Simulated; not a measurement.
# GaS: band edges from 1 to 3 sheets (PBEsol)

How do the band edges of GaS move as sheets are stacked?

All values are computed: unnamed code, PBEsol, plane waves, scalar-relativistic unless marked; slabs or sheets with vacuum, the vacuum level from the planar mean of the electrostatic potential.

| sheets | ionisation potential (eV) | affinity (eV) | gap (eV) | gap on the path |
| --- | --- | --- | --- | --- |
| 1 | 6.22 | 3.82 | 2.40 | indirect, from a point between K and Γ to M |
| 2 | 5.83 | 3.99 | 1.84 | indirect, from a point between K and Γ to M |
| 3 | 5.65 | 4.07 | 1.58 | indirect, from a point between K and Γ to M |
| crystal, unrelaxed | - | - | 1.46 | - |

From 1 to 3 sheets the gap goes from 2.40 to 1.58 eV: the valence top moves up by 0.57 eV and the conduction bottom down by 0.25 eV. Most of the change is in the valence band. Levels whose orbitals reach out of the sheet split into bonding and antibonding partners across the gap between sheets, and the partner nearer the gap forms the new edge.

Kohn–Sham gaps are too small, and the added screening by further sheets, which shifts true quasiparticle edges, is missing.

Wall times in the study that this comes from, which may hold more runs than are used here (GaS, cutoff 420 eV), on shared hosts:

| run | level | atoms | k-mesh | dense mesh | hardware | wall time |
| --- | --- | --- | --- | --- | --- | --- |
| SCF, fields at the nuclei and DOS | PBEsol | 8 | 12×12×2 | 12×12×4 | 4 threads of Arm Neoverse V1 | 12 s |
| relaxation of atoms | PBEsol+D3(BJ) | 4 | 6×6×1 | – | 4 threads of Arm Neoverse V1 | 3.6 s |
| SCF, states at listed k-points, fields at the nuclei and DOS | PBEsol | 4 | 12×12×1 | – | 4 threads of Arm Neoverse V1 | 11 s |
| relaxation of atoms | PBEsol+D3(BJ) | 8 | 6×6×1 | – | 4 threads of Arm Neoverse V1 | 6.5 s |
| SCF, states at listed k-points, fields at the nuclei and DOS | PBEsol | 8 | 12×12×1 | – | 4 threads of Arm Neoverse V1 | 14 s |
| relaxation of atoms | PBEsol+D3(BJ) | 12 | 6×6×1 | – | 4 threads of Intel Xeon 6975P-C (Granite Rapids) | 8.8 s |
| SCF, states at listed k-points, fields at the nuclei and DOS | PBEsol | 12 | 12×12×1 | – | 4 threads of Intel Xeon 6975P-C (Granite Rapids) | 20 s |
